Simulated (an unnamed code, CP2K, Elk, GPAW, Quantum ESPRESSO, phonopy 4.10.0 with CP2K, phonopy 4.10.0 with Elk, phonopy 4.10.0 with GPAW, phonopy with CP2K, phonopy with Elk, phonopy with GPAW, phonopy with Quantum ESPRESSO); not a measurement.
# HgTe (Coloradoite): frozen phonons in the unit cell, part 2 of 2

Wanted: relaxed cell and Γ modes of HgTe (Coloradoite), from more than one program.

Quantum ESPRESSO 7.5; DFT LDA, scalar-relativistic, plane waves, JTH PAW pseudopotentials (first level; the others are named where they enter).

So far, highest optical zone-centre mode (no LO-TO term) (cm⁻¹): step 5 (force constants by phonopy, Quantum ESPRESSO LDA (own cell)) 118.

The database entry behind the starting cell differs from later determinations by our own check (about 0.5 % short), so it need not match the best structure at ambient conditions.

### Step 8. From forces to phonons, GPAW LDA (own cell)

Level of this step: DFT LDA, scalar-relativistic, plane waves, GPAW PAW setups (phonopy 4.10.0 with GPAW).

File phonons.py:

```python
import numpy as np
import phonopy

ph = phonopy.load('phonopy_disp.yaml', produce_fc=False, is_nac=False)
f = np.load('forces.npy')
ph.forces = f - f.mean(axis=1, keepdims=True)
ph.produce_force_constants()
ph.symmetrize_force_constants()
ph.run_qpoints([[0, 0, 0]])
print('THz', np.round(ph.qpoints.frequencies[0], 3))
ph.set_irreps([0, 0, 0], degeneracy_tolerance=0.05)
ph.show_irreps()
```

Launch:

```bash
> python phonons.py
```

Log:

```text
THz [-0.     0.     0.     3.487  3.487  3.487]

-------------------------------
  Irreducible representations
-------------------------------
q-point: [0. 0. 0.]
Point group: -43m
Point group at q-point: -43m

Original rotation matrices:

     1         2         3         4         5         6
 --------  --------  --------  --------  --------  --------
  1  0  0  -1 -1 -1   0  1  0   0  0  1   0  0  1   1  0  0
  0  1  0   0  0  1   1  0  0  -1 -1 -1  -1 -1 -1   0  1  0
  0  0  1   1  0  0  -1 -1 -1   0  1  0   1  0  0  -1 -1 -1

     7         8         9        10        11        12
 --------  --------  --------  --------  --------  --------
 -1 -1 -1   0  1  0   0  0  1   1  0  0  -1 -1 -1   0  1  0
  0  0  1   1  0  0   0  1  0   0  0  1   1  0  0  -1 -1 -1
  0  1  0   0  0  1  -1 -1 -1   0  1  0   0  0  1   1  0  0

    13        14        15        16        17        18
 --------  --------  --------  --------  --------  --------
  1  0  0  -1 -1 -1   0  1  0   0  0  1  -1 -1 -1   0  1  0
 -1 -1 -1   0  1  0   0  0  1   1  0  0   0  1  0   0  0  1
  0  1  0   0  0  1   1  0  0  -1 -1 -1   1  0  0  -1 -1 -1

    19        20        21        22        23        24
 --------  --------  --------  --------  --------  --------
  0  0  1   1  0  0   0  1  0   0  0  1   1  0  0  -1 -1 -1
  1  0  0  -1 -1 -1  -1 -1 -1   0  1  0   0  0  1   1  0  0
  0  1  0   0  0  1   0  0  1   1  0  0  -1 -1 -1   0  1  0

Transformation matrix:

-0.500  0.000 -0.500
 0.000  0.500  0.500
 0.500  0.500  0.000

Rotation matrices after transformation matrix:

     E        S4        C2        S4        C2        sgd
 --------  --------  --------  --------  --------  --------
  1  0  0   0  1  0  -1  0  0   0 -1  0   1  0  0   0  1  0
  0  1  0  -1  0  0   0 -1  0   1  0  0   0 -1  0   1  0  0
  0  0  1   0  0 -1   0  0  1   0  0 -1   0  0 -1   0  0  1

    C2        sgd       C3        sgd       C3        S4
 --------  --------  --------  --------  --------  --------
 -1  0  0   0 -1  0   0  0  1   0  0 -1   0  0  1   0  0 -1
  0  1  0  -1  0  0   1  0  0   0  1  0  -1  0  0   0 -1  0
  0  0 -1   0  0  1   0  1  0  -1  0  0   0 -1  0   1  0  0

    C3        sgd       C3        S4        C3        S4
 --------  --------  --------  --------  --------  --------
  0  0 -1   0  0  1   0  0 -1   0  0  1   0  1  0  -1  0  0
  1  0  0   0  1  0  -1  0  0   0 -1  0   0  0  1   0  0 -1
  0 -1  0   1  0  0   0  1  0  -1  0  0   1  0  0   0  1  0

    C3        sgd       C3        sgd       C3        S4
 --------  --------  --------  --------  --------  --------
  0 -1  0   1  0  0   0 -1  0   1  0  0   0  1  0  -1  0  0
  0  0  1   0  0 -1   0  0 -1   0  0  1   0  0 -1   0  0  1
 -1  0  0   0 -1  0   1  0  0   0  1  0  -1  0  0   0 -1  0

Character table:

  1 (  -0.000): T2
    ( 3,   0.0) ( 1, 180.0) ( 1, 180.0) ( 1, 180.0) ( 1, 180.0) ( 1,   0.0)
    ( 1, 180.0) ( 1,   0.0) ( 0,   0.0) ( 1,   0.0) ( 0,   0.0) ( 1, 180.0)
    ( 0,   0.0) ( 1,   0.0) ( 0,   0.0) ( 1, 180.0) ( 0,   0.0) ( 1, 180.0)
    ( 0,   0.0) ( 1,   0.0) ( 0,   0.0) ( 1,   0.0) ( 0,   0.0) ( 1, 180.0)

  4 (   3.487): T2
    ( 3,   0.0) ( 1, 180.0) ( 1, 180.0) ( 1, 180.0) ( 1, 180.0) ( 1,   0.0)
    ( 1, 180.0) ( 1,   0.0) ( 0,   0.0) ( 1,   0.0) ( 0,   0.0) ( 1, 180.0)
    ( 0,   0.0) ( 1,   0.0) ( 0,   0.0) ( 1, 180.0) ( 0,   0.0) ( 1, 180.0)
    ( 0,   0.0) ( 1,   0.0) ( 0,   0.0) ( 1,   0.0) ( 0,   0.0) ( 1, 180.0)
```

Worked out from the results:

```yaml
highest_optical_zone_centre_mode_no_lo_to_term: 116.3 cm⁻¹
lowest_optical_zone_centre_mode: 116.3 cm⁻¹
```

No LO-TO term; unit eigenvectors of the mass-weighted matrix. The modes at Γ (shares of kinetic energy by element, %):

| mode | frequency (cm⁻¹) | symmetry | Hg % | Te % |
| --- | --- | --- | --- | --- |
| 1 | 0.0 | T2 | 61 | 39 |
| 2 | 0.0 | T2 | 61 | 39 |
| 3 | 0.0 | T2 | 61 | 39 |
| 4 | 116.3 | T2 | 39 | 61 |
| 5 | 116.3 | T2 | 39 | 61 |
| 6 | 116.3 | T2 | 39 | 61 |

The highest optical mode goes from 118.4 cm⁻¹ in the first level to 116.3 cm⁻¹, in a cell 0.7 % smaller.

### Step 9. Side by side: Quantum ESPRESSO LDA JTH PAW 40 (own cell) and GPAW LDA 500 (own cell)

Modes are matched by rank at each shared wavevector, so modes of unlike symmetry can be paired where their order differs.

Numbers from this step:

```yaml
root_mean_square_difference: 2.12 cm⁻¹
largest_difference: 2.12 cm⁻¹
```

Mode numbers are those of the first run; the acoustic modes at Γ are left out. Frequencies side by side, by row:

| q (reciprocal lattice) | mode | Quantum ESPRESSO LDA JTH PAW 40 (own cell) (cm⁻¹) | GPAW LDA 500 (own cell) (cm⁻¹) |
| --- | --- | --- | --- |
| 0 0 0 | 4 | 118.4 | 116.3 |
| 0 0 0 | 5 | 118.4 | 116.3 |
| 0 0 0 | 6 | 118.4 | 116.3 |

The largest difference on the solved modes is 2.1 cm⁻¹, 1.8 % of the first level's highest frequency.

### Step 10. Displaced cells, CP2K PBEsol DZVP-MOLOPT-SR-GTH

Gaussian orbitals (DZVP-MOLOPT-SR-GTH) carry the states and a plane-wave grid the density; both limit the forces.

This step: DFT PBEsol, Gaussian and plane waves, DZVP-MOLOPT-SR-GTH basis, GTH pseudopotentials (CP2K 2026.2).

File forces.py:

```python
import os
import numpy as np
from ase.io import read, write
from ase.units import Rydberg
from ase.calculators.cp2k import CP2K
from glob import glob

INP = '''&FORCE_EVAL
 &DFT
  &XC
   &XC_FUNCTIONAL 
    &PBE
     PARAMETRIZATION PBESOL
    &END
   &END
  &END
  &MGRID
   REL_CUTOFF 60
  &END
  &QS
   EPS_DEFAULT 1E-12
  &END
  &KPOINTS
   SCHEME MONKHORST-PACK 12 12 12
   GAMMA_CENTERED T
  &END
  &SCF
   EPS_SCF 2E-8
   SCF_GUESS ATOMIC
   ADDED_MOS 8
   &DIAGONALIZATION
   &END
   &MIXING
    METHOD BROYDEN_MIXING
    ALPHA 0.2
    NBUFFER 10
   &END
   &SMEAR
    METHOD FERMI_DIRAC
    ELECTRONIC_TEMPERATURE 1160
   &END
  &END
 &END
&END'''

def calculator(label):
    return CP2K(command='mpirun -n 4 cp2k.psmp -s', label=label, xc=None, basis_set='DZVP-MOLOPT-SR-GTH', basis_set_file='BASIS_MOLOPT',
                potential_file='GTH_POTENTIALS', pseudo_potential='GTH-PBE', cutoff=800 * Rydberg, max_scf=200,
                stress_tensor=False, print_level='MEDIUM', inp=INP)

forces = []
for name in sorted(glob('POSCAR-*')):
    atoms = read(name, format='vasp')
    atoms.calc = calculator(name.replace('POSCAR', 'disp'))
    forces.append(atoms.get_forces())
    print(name, 'energy', round(atoms.get_potential_energy(), 6), 'eV  largest force', round(float(abs(forces[-1]).max()), 5), 'eV/A', flush=True)
    atoms.calc.close()
np.save('forces.npy', np.array(forces))
```

File POSCAR:

```
Hg Te
 1.0000000000000000
    -3.2224327000000010    0.0000000000000000    3.2224327000000015
     0.0000000000000000    3.2224327000000015    3.2224327000000015
    -3.2224327000000010    3.2224327000000015    0.0000000000000000
 Hg  Te 
   1   1
Direct
  0.0000000000000000  0.0000000000000000 -0.0000000000000000
  0.2500000000000000  0.2500000000000000  0.2500000000000000
```

File displace.py:

```python
import phonopy
from phonopy.interface.calculator import read_crystal_structure, write_supercells_with_displacements

cell, info = read_crystal_structure('POSCAR', interface_mode='vasp')
ph = phonopy.Phonopy(cell, supercell_matrix=[1, 1, 1], primitive_matrix='P')
ph.generate_displacements(distance=0.01)
write_supercells_with_displacements('vasp', ph.supercell, ph.supercells_with_displacements)
ph.save('phonopy_disp.yaml')
print(len(ph.supercells_with_displacements), 'displaced supercells of', len(ph.supercell), 'atoms')
```

Launch:

```bash
> python displace.py
> python forces.py
```

Log:

```text
POSCAR-001 energy -1339.015513 eV  largest force 0.0334 eV/A
POSCAR-002 energy -1339.015513 eV  largest force 0.03342 eV/A
```

Numbers from this step:

| Item | Value |
| --- | --- |
| net force left over, by displaced cell | 0, 4.00e-5 eV/Å |

The largest force component is 0.033 eV/Å.

### Step 11. Force constants by phonopy, CP2K PBEsol DZVP-MOLOPT-SR-GTH

phonons.py is that of step 8.

Launch:

```bash
> python phonons.py
```

Log:

```text
THz [-0.     0.     0.     3.848  3.848  3.848]

-------------------------------
  Irreducible representations
-------------------------------
q-point: [0. 0. 0.]
Point group: -43m
Point group at q-point: -43m

Original rotation matrices:

     1         2         3         4         5         6
 --------  --------  --------  --------  --------  --------
  1  0  0  -1 -1 -1   0  1  0   0  0  1   0  0  1   1  0  0
  0  1  0   0  0  1   1  0  0  -1 -1 -1  -1 -1 -1   0  1  0
  0  0  1   1  0  0  -1 -1 -1   0  1  0   1  0  0  -1 -1 -1

     7         8         9        10        11        12
 --------  --------  --------  --------  --------  --------
[...]
13        14        15        16        17        18
 --------  --------  --------  --------  --------  --------
[...]
19        20        21        22        23        24
[...]
Transformation matrix:

-0.500  0.000 -0.500
 0.000  0.500  0.500
 0.500  0.500  0.000

Rotation matrices after transformation matrix:

     E        S4        C2        S4        C2        sgd
[...]
C2        sgd       C3        sgd       C3        S4
[...]
C3        sgd       C3        S4        C3        S4
 --------  --------  --------  --------  --------  --------
[...]
C3        sgd       C3        sgd       C3        S4
 --------  --------  --------  --------  --------  --------
[...]
0  0  1   0  0 -1   0  0 -1   0  0  1   0  0 -1   0  0  1
 -1  0  0   0 -1  0   1  0  0   0  1  0  -1  0  0   0 -1  0

Character table:

  1 (  -0.000): T2
    ( 3,   0.0) ( 1, 180.0) ( 1, 180.0) ( 1, 180.0) ( 1, 180.0) ( 1,   0.0)
    ( 1, 180.0) ( 1,   0.0) ( 0,   0.0) ( 1,   0.0) ( 0,   0.0) ( 1, 180.0)
    ( 0,   0.0) ( 1,   0.0) ( 0,   0.0) ( 1, 180.0) ( 0,   0.0) ( 1, 180.0)
[...]
4 (   3.848): T2
[...]
( 0,   0.0) ( 1,   0.0) ( 0,   0.0) ( 1, 180.0) ( 0,   0.0) ( 1, 180.0)
    ( 0,   0.0) ( 1,   0.0) ( 0,   0.0) ( 1,   0.0) ( 0,   0.0) ( 1, 180.0)
```

Worked out from the results:

```yaml
highest_optical_zone_centre_mode_no_lo_to_term: 128.3 cm⁻¹
lowest_optical_zone_centre_mode: 128.3 cm⁻¹
```

No LO-TO term; unit eigenvectors of the mass-weighted matrix. The modes at Γ (shares of kinetic energy by element, %):

| mode | frequency (cm⁻¹) | symmetry | Hg % | Te % |
| --- | --- | --- | --- | --- |
| 1 | 0.0 | T2 | 61 | 39 |
| 2 | 0.0 | T2 | 61 | 39 |
| 3 | 0.0 | T2 | 61 | 39 |
| 4 | 128.3 | T2 | 39 | 61 |
| 5 | 128.3 | T2 | 39 | 61 |
| 6 | 128.3 | T2 | 39 | 61 |

The highest optical mode goes from 118 cm⁻¹ in the first level to 128 cm⁻¹ in the same cell, which was relaxed with LDA and not with PBEsol.

### Step 12. The two compared: Quantum ESPRESSO LDA JTH PAW 40 (own cell) and CP2K PBEsol DZVP-MOLOPT-SR-GTH 800

Worked out from the results:

| Item | Value |
| --- | --- |
| root-mean-square difference | 9.92 cm⁻¹ |
| largest difference | 9.92 cm⁻¹ |

Optical modes, paired by symmetry label. Frequencies side by side, by row:

| q (reciprocal lattice) | mode | Quantum ESPRESSO LDA JTH PAW 40 (own cell) (cm⁻¹) | CP2K PBEsol DZVP-MOLOPT-SR-GTH 800 (cm⁻¹) |
| --- | --- | --- | --- |
| 0 0 0 | 4 | 118.4 | 128.3 |
| 0 0 0 | 5 | 118.4 | 128.3 |
| 0 0 0 | 6 | 118.4 | 128.3 |

The largest difference on the solved modes is 9.9 cm⁻¹, 8.4 % of the first level's highest frequency, on a mode that goes from 118 to 128 cm⁻¹.

### Step 13. Forces on displaced atoms, Elk PBEsol

An all-electron basis needs no pseudopotential; its forces carry a basis error. Each shift is made both ways, which removes forces left at rest.

This step: DFT PBEsol, all-electron LAPW, scalar-relativistic valence (Elk 11.2.3 (patched)).

File forces.py:

```python
import os
import numpy as np
from ase.io import read, write
from ase.calculators.elk import ELK, ElkProfile
from glob import glob

def calculator(label):
    return ELK(profile=ElkProfile(command='elk', sppath=os.path.abspath('species') + '/'), directory=label, tasks=[0], xctype=22, ngridk=np.array((12, 12, 12)),
               rgkmax=7.5, gmaxvr=14.0, lmaxo=8, lmaxapw=10, stype=3, swidth=0.00367, epspot=1e-8, epsengy=1e-6, maxscl=200, mixtype=3, nempty=6)

forces = []
for name in sorted(glob('POSCAR-*')):
    atoms = read(name, format='vasp')
    atoms.calc = calculator(name.replace('POSCAR', 'disp'))
    forces.append(atoms.get_forces())
    print(name, 'energy', round(atoms.get_potential_energy(), 6), 'eV  largest force', round(float(abs(forces[-1]).max()), 5), 'eV/A', flush=True)
np.save('forces.npy', np.array(forces))
```

POSCAR is that of step 10.

Edit displace.py of step 10 so:

```diff
@@ -5,3 +5,3 @@
 ph = phonopy.Phonopy(cell, supercell_matrix=[1, 1, 1], primitive_matrix='P')
-ph.generate_displacements(distance=0.01)
+ph.generate_displacements(distance=0.03, is_plusminus=True)
 write_supercells_with_displacements('vasp', ph.supercell, ph.supercells_with_displacements)
```

Launch:

```bash
> python displace.py
> OMP_NUM_THREADS=4 python forces.py
```

Log:

```text
POSCAR-001 energy -719754.253906 eV  largest force 0.09218 eV/A
POSCAR-002 energy -719754.253955 eV  largest force 0.08794 eV/A
POSCAR-003 energy -719754.253956 eV  largest force 0.08794 eV/A
POSCAR-004 energy -719754.253906 eV  largest force 0.09218 eV/A
```

Numbers from this step:

* net force left over, by displaced cell: 0, 0, 0, 0 eV/Å

The largest force component is 0.092 eV/Å.

### Step 14. Force constants by phonopy, Elk PBEsol

phonons.py is that of step 11.

Launch:

```bash
> python phonons.py
```

Log:

```text
THz [-0.    -0.     0.     3.648  3.648  3.648]

-------------------------------
  Irreducible representations
-------------------------------
q-point: [0. 0. 0.]
Point group: -43m
Point group at q-point: -43m

Original rotation matrices:

     1         2         3         4         5         6
 --------  --------  --------  --------  --------  --------
  1  0  0  -1 -1 -1   0  1  0   0  0  1   0  0  1   1  0  0
  0  1  0   0  0  1   1  0  0  -1 -1 -1  -1 -1 -1   0  1  0
  0  0  1   1  0  0  -1 -1 -1   0  1  0   1  0  0  -1 -1 -1

     7         8         9        10        11        12
 --------  --------  --------  --------  --------  --------
[...]
13        14        15        16        17        18
 --------  --------  --------  --------  --------  --------
[...]
19        20        21        22        23        24
[...]
Transformation matrix:

-0.500  0.000 -0.500
 0.000  0.500  0.500
 0.500  0.500  0.000

Rotation matrices after transformation matrix:

     E        S4        C2        S4        C2        sgd
[...]
C2        sgd       C3        sgd       C3        S4
[...]
C3        sgd       C3        S4        C3        S4
 --------  --------  --------  --------  --------  --------
[...]
C3        sgd       C3        sgd       C3        S4
 --------  --------  --------  --------  --------  --------
[...]
0  0  1   0  0 -1   0  0 -1   0  0  1   0  0 -1   0  0  1
 -1  0  0   0 -1  0   1  0  0   0  1  0  -1  0  0   0 -1  0

Character table:

  1 (  -0.000): T2
    ( 3,   0.0) ( 1, 180.0) ( 1, 180.0) ( 1, 180.0) ( 1, 180.0) ( 1,   0.0)
    ( 1, 180.0) ( 1,   0.0) ( 0,   0.0) ( 1,   0.0) ( 0,   0.0) ( 1, 180.0)
    ( 0,   0.0) ( 1,   0.0) ( 0,   0.0) ( 1, 180.0) ( 0,   0.0) ( 1, 180.0)
[...]
4 (   3.648): T2
[...]
( 0,   0.0) ( 1,   0.0) ( 0,   0.0) ( 1, 180.0) ( 0,   0.0) ( 1, 180.0)
    ( 0,   0.0) ( 1,   0.0) ( 0,   0.0) ( 1,   0.0) ( 0,   0.0) ( 1, 180.0)
```

Numbers from this step:

* highest optical zone-centre mode (no LO-TO term): 121.7 cm⁻¹
* lowest optical zone-centre mode: 121.7 cm⁻¹

No LO-TO term; unit eigenvectors of the mass-weighted matrix. The modes at Γ (shares of kinetic energy by element, %):

| mode | frequency (cm⁻¹) | symmetry | Hg % | Te % |
| --- | --- | --- | --- | --- |
| 1 | 0.0 | T2 | 61 | 39 |
| 2 | 0.0 | T2 | 61 | 39 |
| 3 | 0.0 | T2 | 61 | 39 |
| 4 | 121.7 | T2 | 39 | 61 |
| 5 | 121.7 | T2 | 39 | 61 |
| 6 | 121.7 | T2 | 39 | 61 |

The highest optical mode goes from 118 cm⁻¹ in the first level to 122 cm⁻¹ in the same cell, which was relaxed with LDA and not with PBEsol.

### Step 15. Side by side: Quantum ESPRESSO LDA JTH PAW 40 (own cell) and Elk PBEsol

Numbers from this step:

| Item | Value |
| --- | --- |
| root-mean-square difference | 3.25 cm⁻¹ |
| largest difference | 3.25 cm⁻¹ |

Optical modes, paired by symmetry label. Frequencies side by side, by row:

| q (reciprocal lattice) | mode | Quantum ESPRESSO LDA JTH PAW 40 (own cell) (cm⁻¹) | Elk PBEsol (cm⁻¹) |
| --- | --- | --- | --- |
| 0 0 0 | 4 | 118.4 | 121.7 |
| 0 0 0 | 5 | 118.4 | 121.7 |
| 0 0 0 | 6 | 118.4 | 121.7 |

The largest difference on the solved modes is 3.2 cm⁻¹, 2.7 % of the first level's highest frequency, on a mode that goes from 118 to 122 cm⁻¹.

### Step 16. The ladder

Results are set side by side.

Optical modes at the zone centre, no LO-TO term. Levels:

| level | volume (Å³/atom) | highest (cm⁻¹) | median (cm⁻¹) | lowest optical (cm⁻¹) | imaginary modes |
| --- | --- | --- | --- | --- | --- |
| Quantum ESPRESSO LDA JTH PAW 40 (own cell) | 33.46 | 118.4 | 118.4 | 118.4 | 0 |
| GPAW LDA 500 (own cell) | 33.22 | 116.3 | 116.3 | 116.3 | 0 |
| CP2K PBEsol DZVP-MOLOPT-SR-GTH 800 | 33.46 | 128.3 | 128.3 | 128.3 | 0 |
| Elk PBEsol | 33.46 | 121.7 | 121.7 | 121.7 | 0 |

The highest mode spans 116.3 to 128.3 cm⁻¹ over the rows.

### Step 17. Outcome

```yaml
space_group_after_relaxation: F-43m
highest_and_lowest_optical_mode_quantum_espresso_lda_jth_paw_40_own_cell: 118 and 118 cm⁻¹
highest_and_lowest_optical_mode_gpaw_lda_500_own_cell: 116 and 116 cm⁻¹
highest_and_lowest_optical_mode_cp2k_pbesol_dzvp_molopt_sr_gth_800: 128 and 128 cm⁻¹
highest_and_lowest_optical_mode_elk_pbesol: 122 and 122 cm⁻¹
highest_optical_zone_centre_mode_no_lo_to_term_first_level: 118.4 cm⁻¹
```

What this shows: With Quantum ESPRESSO LDA the optical modes of HgTe (Coloradoite) at the zone centre lie at 118 cm⁻¹, so it is stable at Γ. In the first level's cell, Elk PBEsol misses Quantum ESPRESSO LDA JTH PAW 40 by 2.7 %, and CP2K PBEsol DZVP-MOLOPT-SR-GTH 800, the farthest, misses it by 8.4 % of its highest frequency (root mean square). Each in its own relaxed cell, GPAW LDA 500 misses Quantum ESPRESSO LDA JTH PAW 40 by 1.8 % of its highest frequency (root mean square). Of the further levels GPAW LDA 500 (own cell) and Elk PBEsol stand closest, 4.5 % apart by the same measure. Elk is the one all-electron program here; Quantum ESPRESSO LDA JTH PAW 40 (own cell) comes nearest to it, within 2.7 %. Where modes are paired by rank, a crossing of modes can hide larger changes than these shares show. No row of the table has an imaginary mode at the zone centre; other wavevectors were not solved. These are harmonic frequencies at zero temperature: anharmonic shifts and linewidths and thermal expansion are left out. Spin-orbit coupling is left out, which can matter for the heavy elements here. The functional closes or nearly closes the gap here, so the crystal was run with smearing as for a metal, whatever it is in nature. The unnamed code's run uses PAW files made for PBE under another functional. The electrons are smeared by 0.0999611 and 0.1 eV in the forces, which acts like an electron temperature; in a metal or semimetal, modes can move by several per cent with it and with the k mesh.

[Host names and launcher messages were left out of these logs when they were recorded.]

[Logs are printed without paths, hosts, clocks, repeated set-up lines and the standing remarks that a program may print on its own settings, such as how far it seeks lower states.]

[Hosts, paths, dates, database ids (printed as entryN), source tags and the programs' standing remarks are cut or masked in the printed files.]
